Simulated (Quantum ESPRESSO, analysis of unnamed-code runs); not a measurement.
Computed results, one entry a study.

**Vibrations at H_O in VInO4 (Cmcm) from displaced atoms (Quantum ESPRESSO)**

The cell holds 48 atoms: 8 V, 8 In, 31 O and 1 H. Its edges and angles: a = 10.784 Å, b = 8.760 Å, c = 10.261 Å, α = 68.6°, β = 49.1°, γ = 62.3°. It derives from VInO4. Nearest the centre at fractional (0.354, 0.602, 0.398): H29 at 0.14 Å, V5 at 1.71 Å, In16 at 2.08 Å, O18 at 2.67 Å, O45 at 2.78 Å, O34 at 2.78 Å, O22 at 2.90 Å, O23 at 2.90 Å.

| Item | Value |
| --- | --- |
| method | Quantum ESPRESSO plane-wave DFT, PBEsol, GBRV 1.5 PBEsol potentials; relaxation of all atoms of a defect supercell at fixed charge in a uniform background (and 2 further levels or steps) |
| program | Quantum ESPRESSO 7.5 and analysis of the unnamed code runs 0.2.0 |
| settings of one run | cutoff 612.256 eV, 206 bands, valence O: 6.0, H: 1.0, In: 13.0, V: 13.0 e, potential kinds O: us, H: us, In: us, V: us |
| cost | 19 runs, 55 min in all on 4 MPI ranks of Arm Neoverse V2, shared host (the runs of this entry) |
| notes | The program’s warnings: negative rho. Limits: harmonic modes at zero temperature, one cell at the zone centre, and PBEsol’s own bond lengths, which move frequencies by a few per cent; hydrogen in a bridge or a short hydrogen bond is strongly anharmonic, and modes on the outer displaced atoms depend on the cut. |
| atoms displaced | 3 |
| highest modes | 1556, 842, 516, 427 cm⁻¹ |
| highest mode lies on | H29, share 0.99 |

The highest mode lies at 1556 cm⁻¹, with a share of 0.99 on H29. In the relaxed cell the nearest neighbours of H29 are V5 at 1.76 Å, In16 at 1.95 Å and O18 at 2.63 Å.

[Hosts, paths, dates, database ids (printed as entryN), source tags and the programs' standing remarks are cut or masked in the printed files.]
